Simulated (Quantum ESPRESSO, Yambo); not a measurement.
A series of runs on BN (R3m).

The structure is trigonal, space group R3m (No. 160). The conventional cell has a = 2.502 Å, b = 2.502 Å, c = 10.119 Å, α = 90.00°, β = 90.00°, γ = 120.00°. B has 3 N at 1.44 Å nearest. Nearest to N lie 3 B at 1.44 Å. Farther neighbours and most contacts between anions are not listed.

```
B N
1.0
     1.25112    0.72234    3.37293
    -1.25112    0.72234    3.37293
     0.00000   -1.44467    3.37293
B N
1 1
Direct
  0.99967 0.99967 0.99967
  0.33276 0.33276 0.33276
```

The cell and positions are those that the Materials Project relaxed with its own functionals (PBE, PBE+U or r2SCAN), kept fixed. This is not the form that BN usually takes at ambient conditions.

G0W0 on LDA (4×4×4 mesh, Godby-Needs plasmon pole) with the bands raised and the other setting held. Program: Yambo 5.3.0.

```tsv
run	1000 / bands	G0W0 gap (eV)
219 bands, screening to 210.9 eV	4.566	6.517
158 bands, screening to 210.9 eV	6.329	6.507
58 bands, screening to 210.9 eV	17.24	6.433
30 bands, screening to 210.9 eV	33.33	6.375
16 bands, screening to 210.9 eV	62.5	6.387
```

Fit the values against 1000 / bands by a straight line and predict the withheld run, 104 bands, screening to 210.9 eV (1000 / bands = 9.615). How good is the prediction?

Least squares: the means are x = 24.79 and y = 6.444 eV; Σ(x − x̄)(y − ȳ) = -5.317 and Σ(x − x̄)² = 2302, so the slope is -0.00231.

G0W0: 6.501 −0.00231 x eV, with an r.m.s. residual of 0.032 eV. It predicts 6.479 eV; the run gave 6.483 eV, a miss of +0.004 eV, 3 % of the range of the series. The miss is well under the scatter of the fit, which is partly luck.

With all rows in place the slope between neighbours lies between -0.007233 and +0.0004054, so the series is no line and its intercept is not to be trusted.

Bands and cutoff are coupled, so one setting never gives the basis limit.

Limits: not at the basis limit; coarse k mesh.

Measured cost of this study's runs, whether or not they are used above (LDA, BN, 2 atoms, cutoff 72 Ry), all on 4 MPI ranks of Arm Neoverse V1, shared host:

| program | run | k-mesh | bands | wall time |
| --- | --- | --- | --- | --- |
| Quantum ESPRESSO's pw.x | SCF | 10×10×10 | – | 8.4 s |
| Quantum ESPRESSO's pw.x | states at fixed density | 4×4×4 | 219 | 17 s |

Each time is that of one step. Some steps read the files of earlier runs, which need not all be listed here.

[Paths, hosts, dates, memory and timing lines, banners, echoed tables and standing remarks are left out of the program output.]

[Logs are printed without paths, hosts, clocks, repeated set-up lines and the standing remarks that a program may print on its own settings, such as how far it seeks lower states.]

[Runs of the session that timed out or met a known fault of the program may be left out.]

[Hosts, paths, dates, database ids (printed as entryN), source tags and the programs' standing remarks are cut or masked in the printed files.]

[This study's Quantum ESPRESSO runs used version 7.5.]
